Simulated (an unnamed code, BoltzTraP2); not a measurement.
## ZrSeS: deformation potentials from strained cells

Aim: how do the band edges of ZrSeS move and split under small strains? The cell was relaxed beforehand at this level; its volume lies 11.8 % under that of the starting entry.

Main program and level: unnamed code; DFT LDA, scalar-relativistic, plane waves, PAW.

## Step 1: The starting structure

Symmetry: P3m1, No. 156, trigonal system. Conventional cell: a = 3.646 Å, b = 3.646 Å, c = 5.819 Å, α = 90.00°, β = 90.00°, γ = 120.00°. Nearest to Zr lie 3 S at 2.53 Å and 3 Se at 2.66 Å. Se has 3 Zr at 2.66 Å nearest. Nearest to S lie 3 Zr at 2.53 Å. Farther neighbours and most contacts between anions are not listed.

## Step 2: Tighter thresholds

The runs that follow take small differences, which need a base closer to rest than an ordinary relaxation gives.

input.yaml reads:

```yaml
crystal:
  lattice:
    - [3.6456244234, 0.0, 0.0]
    - [-1.8228122117, 3.1572033634, 0.0]
    - [0.0, 0.0, 5.8185131098]
  atoms:
    - { symbol: Zr, position: [0.0, 0.0, 0.0133372667] }
    - { symbol: Se, position: [0.6666666667, 0.3333333333, 0.7329961188] }
    - { symbol: S, position: [0.3333333333, 0.6666666667, 0.2536666145] }
kpoints:
  mp_grid: { grid: [12, 12, 6] }
hamiltonian:
  xc: lda
scf:
  occupations: { method: fixed }
output:
  forces: true
  stress: true
  eigenvalues: true
relax:
  adjacent_minimum: "off"
  f_tol: 0.001
  max_steps: 60
  cell: { stress_tol: 0.01 }
```

The run is started by

```
$ dft run input.yaml --threads 2 --pin off --max-ram 5120MiB --backend cpu --events-out ev --progress --plain --runs-dir out
```

Numbers of over 12 decimals in the logs are rounded to 6 here.

What it wrote:

```text
Engine: dft, x86_64-unknown-linux-gnu
Pseudopotentials: kind: paw
Pseudopotential: Zr, paw, valence charge 12, recommended cutoff 420 eV (normal), Zr.paw
Pseudopotential: Se, paw, valence charge 16, recommended cutoff 420 eV (normal), Se.paw
Pseudopotential: S, paw, valence charge 6, recommended cutoff 420 eV (normal), S.paw
Functional definition: SPW92
  exchange = slater_x
  correlation = pw_c
[...]
F+E_penalty+E_count = -10334.65953912 eV   max|allowed force component| = 5.402e-4 eV/Å   (the final SCF, on the basis selected at the relaxed cell)
  cell:  # Å, volume = 66.9498 Å³
    - [3.645474, 0.0, 0.0]
    - [-1.822737, 3.157073, 0]
    - [0.0, 0, 5.817156]
  atoms:
    - { symbol: Zr, position: [0, 0, 0.013342] }
    - { symbol: Se, position: [0.666667, 0.333333, 0.732935] }
    - { symbol: S, position: [0.333333, 0.666667, 0.253723] }
[key lines of the parts left out:]
SCF converged after 5 iterations
Free energy (F): -10334.659539 eV
Fermi energy:    9.037294 eV
P = ⅓ Tr σ = 0.0024 GPa (0.024 kbar)
```

Wall time 18 s (2 threads of INTEL XEON PLATINUM 8581C at 2.10GHz (Emerald Rapids), shared host); peak memory 0.53 GiB; 35 s of CPU time.

Little changed from the start: no atom moved by 0.005 Å and no cell edge by 0.1 %.

This step gave:

```
free energy                         : -10334.6595 eV
pressure                            : 0.002419 GPa
energy per atom                     : -3444.8865 eV
volume per atom                     : 22.32 Å³
VBM k                               : 0, 0, 0
CBM k                               : 0, -0.5, -0.5
gap on the ground-state mesh        : 0.2510 eV
direct gap on the ground-state mesh : 1.111 eV
```

## Step 3: Curvature at the band edges

Central differences along 13 directions give the curvature at each extremum. Two step lengths are used, which the caption names.

input.yaml reads:

```yaml
crystal:
  lattice:
    - [3.6454735524, 0.0, 0.0]
    - [-1.8227367762, 3.1570727052, 0.0]
    - [0.0, 0.0, 5.8171555964]
  atoms:
    - { symbol: Zr, position: [0.0, 0.0, 0.013342499] }
    - { symbol: Se, position: [0.6666666667, 0.3333333333, 0.7329348132] }
    - { symbol: S, position: [0.3333333333, 0.6666666667, 0.2537226878] }
kpoints:
  mp_grid: { grid: [12, 12, 6] }
hamiltonian:
  xc: lda
scf:
  occupations: { method: gaussian, width: 0.01 }
  n_extra_bands: 9
output:
  eigenvalues: true
  eigenstates:
    kpoints:
      - [0.0, -0.5, -0.5]
      - [0.004641561, -0.502320781, -0.5]
      - [0.0, -0.49598029, -0.5]
      - [0.0, -0.5, -0.492593367]
      - [0.003282079, -0.498798676, -0.5]
      - [0.003282079, -0.504483404, -0.5]
      - [0.003282079, -0.50164104, -0.49476272]
      - [0.003282079, -0.50164104, -0.50523728]
      [... 151 more points cut here ...]
checkpoint:
  read: start.run
  write: ck
  compress: false
  write_wavefunctions: false
  write_every: 100000
```

What it wrote:

```text
[...]
Crystal: 3 atoms, lattice volume = 66.950 Å³
Basis set: ecut = 420 eV, 1291 PW (Γ)
Bands: 26, of which v1, the nominal top of the filled ones, is band 17 counted from 1 (16 counted from 0)
Symmetry: 6 space group operations
[...]
k-points: 100 of 864 (time reversal used)
[...]
--- Band table (eV; the first three rows and the last of 100) ---
  k-point 0: bands = [... 13 lower, 5.9540, 9.0162, 9.0373, 9.0373, 10.1485, 10.1485, 10.6878, 13.4319, ... 5 higher]
  k-point 1: bands = [... 13 lower, 5.9691, 8.3976, 8.9726, 8.9726, 10.1360, 10.1360, 10.9238, 13.5770, ... 5 higher]
  k-point 2: bands = [... 13 lower, 6.0005, 7.2935, 8.8488, 8.8488, 10.1098, 10.1098, 11.1262, 13.8844, ... 5 higher]
  k-point 99: bands = [... 13 lower, 5.5341, 6.3573, 6.8896, 6.8991, 10.9788, 11.2217, 11.3343, 14.2320, ... 5 higher]
[key lines of the parts left out:]
SCF converged after 2 iterations
Free energy (F): -10334.659539 eV
Fermi energy:    9.162715 eV
```

Elapsed: 8.5 s, on 2 threads; peak memory 0.53 GiB; 17 s of CPU time.

Numbers from this step:

| Property | Result |
| --- | --- |
| gap | 0.251 eV |
| least direct gap at the extrema | 1.111 eV |

Principal masses from central differences at 0.008 and 0.03 1/Å; none where several bands meet, where no mass tensor could be fitted or where the gap at the point is too small for a parabola. Band extrema:

```
      band  point  k1    k2    k3  valleys in the zone  degeneracy  E - E_VBM (eV)  direct gap there (eV)  m1 (m_e)  m2 (m_e)  m3 (m_e)  DOS mass of one valley (m_e)  conductivity mass (m_e)  non-parabolicity (1/eV)
conduction      L   0  -0.5  -0.5                    3           1           0.251                   1.21     0.233     0.515      2.71                         0.687                    0.454                        -
conduction      A   0     0  -0.5                    1           2           1.059                  1.307         -         -         -                             -                        -                        -
   valence      Γ   0     0     0                    1           2               0                  1.111         -         -         -                             -                        -                        -
```

The refined gap is 0.251 eV, within a few meV of the value on the ground-state mesh.

## Step 4: Strained cell: uniform, +0.5 %

Uniform scaling of the cell gives the volume potentials and the stiffness against it.

The cell differs from the one that the last finished run ended in (a 3.645 → 3.664 Å, b 3.645 → 3.664 Å, c 5.817 → 5.846 Å).

input.yaml reads:

```yaml
crystal:
  lattice:
    - [3.6637009202, 0.0, 0.0]
    - [-1.8318504601, 3.1728580688, 0.0]
    - [0.0, 0.0, 5.8462413744]
  atoms:
    - { symbol: Zr, position: [0.0, 0.0, 0.013342499] }
    - { symbol: Se, position: [0.6666666667, 0.3333333333, 0.7329348132] }
    - { symbol: S, position: [0.3333333333, 0.6666666667, 0.2537226878] }
kpoints:
  mp_grid: { grid: [9, 9, 6] }
hamiltonian:
  xc: lda
scf:
  occupations: { method: gaussian, width: 0.01 }
  n_extra_bands: 7
output:
  forces: true
  stress: true
  eigenvalues: true
  eigenstates:
    kpoints: [[0.5, 0.5, 0.5], [0.0, 0.5, 0.5], [0.5, 0.0, 0.5], [0.0, 0.0, 0.0]]
  write_potential: true
  volumetric_format: npy
relax:
  adjacent_minimum: "off"
  f_tol: 0.002
  max_steps: 30
```

What it wrote:

```text
[...]
k-point 61: bands = [... 13 lower, 5.3192, 6.1991, 6.6898, 6.6981, 10.7065, 11.0042, 11.1320, 13.9317, ... 3 higher]
--- Relaxed structure (5 steps of the walk, 4 accepted, 0 SCFs on fresh bases) ---
  F+E_penalty+E_count = -10334.65569842 eV   max|allowed force component| = 5.694e-5 eV/Å
  atoms:
    - { symbol: Zr, position: [0, 0, 0.013414] }
    - { symbol: Se, position: [0.666667, 0.333333, 0.735522] }
    - { symbol: S, position: [0.333333, 0.666667, 0.251064] }
[key lines of the parts left out:]
SCF converged after 4 iterations
Free energy (F): -10334.655698 eV
Fermi energy:    8.970978 eV
P = ⅓ Tr σ = -0.6044 GPa (-6.044 kbar)
```

Wall time 15 s (2 threads); peak memory 0.47 GiB; 28 s of CPU time.

The steps of the relaxation:

```
step  energy less that of the first step (eV)  largest force component (eV/Å)
   1                                   0.0000                          0.1724
   2                                   0.0059                          0.3855
   3                                  -0.0026                          0.0287
   4                                  -0.0026                          0.0108
   5                                  -0.0026                          0.0001
```

Relaxation step 2 was tried and not accepted.

The run keeps the 6 symmetry operations that it works with, so distortions that break them were not tested.

The atoms that moved most (Å):

```
atom     dx     dy      dz  length
  S3  0.000  0.000  -0.016   0.016
 Se2  0.000  0.000   0.015   0.015
```

Final coordinates:

```xyz
3
Lattice="3.6637 0.0000 0.0000 -1.8319 3.1729 0.0000 0.0000 0.0000 5.8462" Properties=species:S:1:pos:R:3 pbc="T T T"
Zr    0.0000    0.0000    0.0784
Se    1.8319    1.0576    4.3000
S     0.0000    2.1152    1.4678
```

From the run's Fermi level; bands 1 to 17 are filled. Levels at the listed points:

```
 k1   k2   k3  band 15 (eV)  band 16 (eV)  band 17 (eV)  band 18 (eV)  band 19 (eV)  band 20 (eV)
0.5  0.5  0.5        -2.889        -1.152        -1.146        0.1418         2.668         2.994
  0  0.5  0.5        -2.889        -1.152        -1.146        0.1418         2.668         2.994
0.5    0  0.5        -2.889        -1.152        -1.146        0.1418         2.668         2.994
  0    0    0        -0.203       -0.1813       -0.1813        0.9391        0.9391         1.532
```

The pressure is -0.60 GPa.

From the first step to the last the energy fell by 0.003 eV, and the largest move was 0.016 Å (S3).

## Step 5: Strained cell: uniform, -0.5 %

The same strain reversed: the difference of the two runs gives the linear term.

The cell differs from the one that the last finished run ended in (a 3.664 → 3.627 Å, b 3.664 → 3.627 Å, c 5.846 → 5.788 Å).

Edit input.yaml of step 4 so:

```diff
@@ -2,5 +2,5 @@
   lattice:
-    - [3.6637009202, 0.0, 0.0]
-    - [-1.8318504601, 3.1728580688, 0.0]
-    - [0.0, 0.0, 5.8462413744]
+    - [3.6272461847, 0.0, 0.0]
+    - [-1.8136230923, 3.1412873417, 0.0]
+    - [0.0, 0.0, 5.7880698184]
   atoms:
```

What it wrote:

```text
[...]
Crystal: 3 atoms, lattice volume = 65.951 Å³
Basis set: ecut = 420 eV, 1279 PW (Γ)
Bands: 24, of which v1, the nominal top of the filled ones, is band 17 counted from 1 (16 counted from 0)
Symmetry: 6 space group operations
[...]
k-points: 62 of 486 (time reversal used)
[...]
k-point 61: bands = [... 13 lower, 5.7520, 6.5196, 7.0950, 7.1046, 11.2529, 11.4410, 11.5396, 14.5379, ... 3 higher]
--- Relaxed structure (5 steps of the walk, 4 accepted, 0 SCFs on fresh bases) ---
  F+E_penalty+E_count = -10334.65522919 eV   max|allowed force component| = 7.311e-5 eV/Å
  atoms:
    - { symbol: Zr, position: [0, 0, 0.013234] }
    - { symbol: Se, position: [0.666667, 0.333333, 0.730452] }
    - { symbol: S, position: [0.333333, 0.666667, 0.256314] }
[key lines of the parts left out:]
SCF converged after 4 iterations
Free energy (F): -10334.655229 eV
Fermi energy:    9.402350 eV
P = ⅓ Tr σ = 0.7188 GPa (7.188 kbar)
```

Elapsed: 14 s, on 2 threads; peak memory 0.49 GiB.

Step by step:

```
step  energy less that of the first step (eV)  largest force component (eV/Å)
   1                                   0.0000                          0.1747
   2                                   0.0039                          0.3357
   3                                  -0.0025                          0.0219
   4                                  -0.0025                          0.0086
   5                                  -0.0025                          0.0001
```

Relaxation step 2 was tried and not accepted.

Forces are held to the 6 operations that the run works with; a distortion that breaks them can't arise in this run.

The atoms that moved most (Å):

```
atom     dx     dy      dz  length
  S3  0.000  0.000   0.015   0.015
 Se2  0.000  0.000  -0.014   0.014
```

The relaxed structure:

```xyz
3
Lattice="3.6272 0.0000 0.0000 -1.8136 3.1413 0.0000 0.0000 0.0000 5.7881" Properties=species:S:1:pos:R:3 pbc="T T T"
Zr    0.0000    0.0000    0.0766
Se    1.8136    1.0471    4.2279
S     0.0000    2.0942    1.4836
```

From the run's Fermi level; bands 1 to 17 are filled. Levels at the listed points:

```
 k1   k2   k3  band 15 (eV)  band 16 (eV)  band 17 (eV)  band 18 (eV)  band 19 (eV)  band 20 (eV)
0.5  0.5  0.5        -2.956        -1.107        -1.065        0.0635         2.802         3.165
  0  0.5  0.5        -2.956        -1.107        -1.065        0.0635         2.802         3.165
0.5    0  0.5        -2.956        -1.107        -1.065        0.0635         2.802         3.165
  0    0    0       -0.1304       -0.1109       -0.1109        0.9864        0.9864         1.472
```

The pressure is 0.72 GPa.

## Step 6: Strained cell: along x, +0.5 %

A stretch along x gives the potentials and stresses for that axis.

The cell differs from the one that the last finished run ended in (a 3.627 → 3.664 Å, b 3.627 → 3.650 Å, c 5.788 → 5.817 Å).

Edit input.yaml of step 5 so:

```diff
@@ -2,5 +2,5 @@
   lattice:
-    - [3.6272461847, 0.0, 0.0]
-    - [-1.8136230923, 3.1412873417, 0.0]
-    - [0.0, 0.0, 5.7880698184]
+    - [3.6637009202, 0.0, 0.0]
+    - [-1.8318504601, 3.1570727052, 0.0]
+    - [0.0, 0.0, 5.8171555964]
   atoms:
```

What it wrote:

```text
[...]
Crystal: 3 atoms, lattice volume = 67.285 Å³
Basis set: ecut = 420 eV, 1311 PW (Γ)
Bands: 24, of which v1, the nominal top of the filled ones, is band 17 counted from 1 (16 counted from 0)
Symmetry: 2 space group operations
[...]
k-points: 140 of 486 (time reversal used)
[...]
k-point 139: bands = [... 13 lower, 6.0507, 6.7236, 6.7831, 7.5292, 10.4848, 10.7900, 11.9866, 13.3514, ... 3 higher]
--- Relaxed structure (5 steps of the walk, 4 accepted, 0 SCFs on fresh bases) ---
  F+E_penalty+E_count = -10334.65696436 eV   max|allowed force component| = 7.337e-5 eV/Å
  atoms:
    - { symbol: Zr, position: [-0.000100966, -0.000201933, 0.013390] }
    - { symbol: Se, position: [0.666306, 0.332612, 0.733670] }
    - { symbol: S, position: [0.333795, 0.667590, 0.252940] }
[key lines of the parts left out:]
SCF converged after 3 iterations
Free energy (F): -10334.656964 eV
Fermi energy:    9.120690 eV
P = ⅓ Tr σ = -0.2406 GPa (-2.406 kbar)
```

Elapsed: 31 s, on 2 threads; peak memory 0.6 GiB.

Step by step:

```
step  energy less that of the first step (eV)  largest force component (eV/Å)
   1                                   0.0000                          0.0510
   2                                   0.0004                          0.1053
   3                                  -0.0003                          0.0079
   4                                  -0.0003                          0.0027
   5                                  -0.0003                          0.0001
```

Relaxation step 2 was tried and not accepted.

Forces are held to the 2 operations that the run works with; a distortion that breaks them can't arise in this run.

The relaxed structure:

```xyz
3
Lattice="3.6637 0.0000 0.0000 -1.8319 3.1571 0.0000 0.0000 0.0000 5.8172" Properties=species:S:1:pos:R:3 pbc="T T T"
Zr    0.0000   -0.0006    0.0779
Se    1.8319    1.0501    4.2679
S     0.0000    2.1076    1.4714
```

From the run's Fermi level; bands 1 to 17 are filled. Levels at the listed points:

```
 k1   k2   k3  band 15 (eV)  band 16 (eV)  band 17 (eV)  band 18 (eV)  band 19 (eV)  band 20 (eV)
0.5  0.5  0.5        -2.907        -1.139        -1.117         0.112         2.689         3.029
  0  0.5  0.5        -2.907        -1.154        -1.131        0.1291         2.703         3.039
0.5    0  0.5        -2.907        -1.139        -1.117         0.112         2.689         3.029
  0    0    0       -0.1851       -0.1737       -0.1535        0.9267        0.9641         1.515
```

## Step 7: Strained cell: along x, -0.5 %

The same strain reversed: the difference of the two runs gives the linear term.

The cell differs from the one that the last finished run ended in (a 3.664 → 3.627 Å, b 3.650 → 3.641 Å, γ 120.1 → 119.9°).

Edit input.yaml of step 6 so:

```diff
@@ -2,4 +2,4 @@
   lattice:
-    - [3.6637009202, 0.0, 0.0]
-    - [-1.8318504601, 3.1570727052, 0.0]
+    - [3.6272461847, 0.0, 0.0]
+    - [-1.8136230923, 3.1570727052, 0.0]
     - [0.0, 0.0, 5.8171555964]
```

What it wrote:

```text
[...]
Crystal: 3 atoms, lattice volume = 66.615 Å³
Basis set: ecut = 420 eV, 1283 PW (Γ)
Bands: 24, of which v1, the nominal top of the filled ones, is band 17 counted from 1 (16 counted from 0)
Symmetry: 2 space group operations
[...]
k-points: 140 of 486 (time reversal used)
[...]
k-point 139: bands = [... 13 lower, 6.1809, 6.8677, 6.9153, 7.6459, 10.6181, 10.9085, 12.2666, 13.4988, ... 3 higher]
--- Relaxed structure (4 steps of the walk, 3 accepted, 0 SCFs on fresh bases) ---
  F+E_penalty+E_count = -10334.65674253 eV   max|allowed force component| = 1.290e-3 eV/Å
  atoms:
    - { symbol: Zr, position: [5.4823626136906436e-5, 0.000109647, 0.013262] }
    - { symbol: Se, position: [0.667059, 0.334119, 0.732290] }
    - { symbol: S, position: [0.332886, 0.665771, 0.254448] }
[key lines of the parts left out:]
SCF converged after 4 iterations
Free energy (F): -10334.656743 eV
Fermi energy:    9.256537 eV
P = ⅓ Tr σ = 0.3106 GPa (3.106 kbar)
```

Run time: 26 s. Hardware: 2 threads; peak memory 0.6 GiB.

Step by step:

```
step  energy less that of the first step (eV)  largest force component (eV/Å)
   1                                   0.0000                          0.0499
   2                                   0.0002                          0.0891
   3                                  -0.0002                          0.0074
   4                                  -0.0002                          0.0013
```

Relaxation step 2 was tried and not accepted.

The run keeps the 2 symmetry operations that it works with, so distortions that break them were not tested.

Final coordinates:

```
Zr Se S
1.0
     3.62725    0.00000    0.00000
    -1.81362    3.15707    0.00000
     0.00000    0.00000    5.81716
Zr Se S
1 1 1
Direct
  0.00005 0.00011 0.01326
  0.66706 0.33412 0.73229
  0.33289 0.66577 0.25445
```

From the run's Fermi level; bands 1 to 17 are filled. Levels at the listed points:

```
 k1   k2   k3  band 15 (eV)  band 16 (eV)  band 17 (eV)  band 18 (eV)  band 19 (eV)  band 20 (eV)
0.5  0.5  0.5        -2.944        -1.129        -1.103        0.0861         2.767         3.126
  0  0.5  0.5        -2.945        -1.136        -1.064         0.069         2.758         3.111
0.5    0  0.5        -2.944        -1.129        -1.103        0.0861         2.767         3.126
  0    0    0       -0.1693       -0.1473       -0.1143        0.9524        0.9914         1.482
```

From the first step to the last the energy fell by 0.000 eV, and the largest move was 0.005 Å (S3).

(Continued in part 2 of 2.)

[Launcher and loader lines and one remark on files are left out of these logs.]

[Logs are printed without paths, hosts, clocks, repeated set-up lines and the standing remarks that a program may print on its own settings, such as how far it seeks lower states.]

[Hosts, paths, dates, database ids (printed as entryN), source tags and the programs' standing remarks are cut or masked in the printed files.]
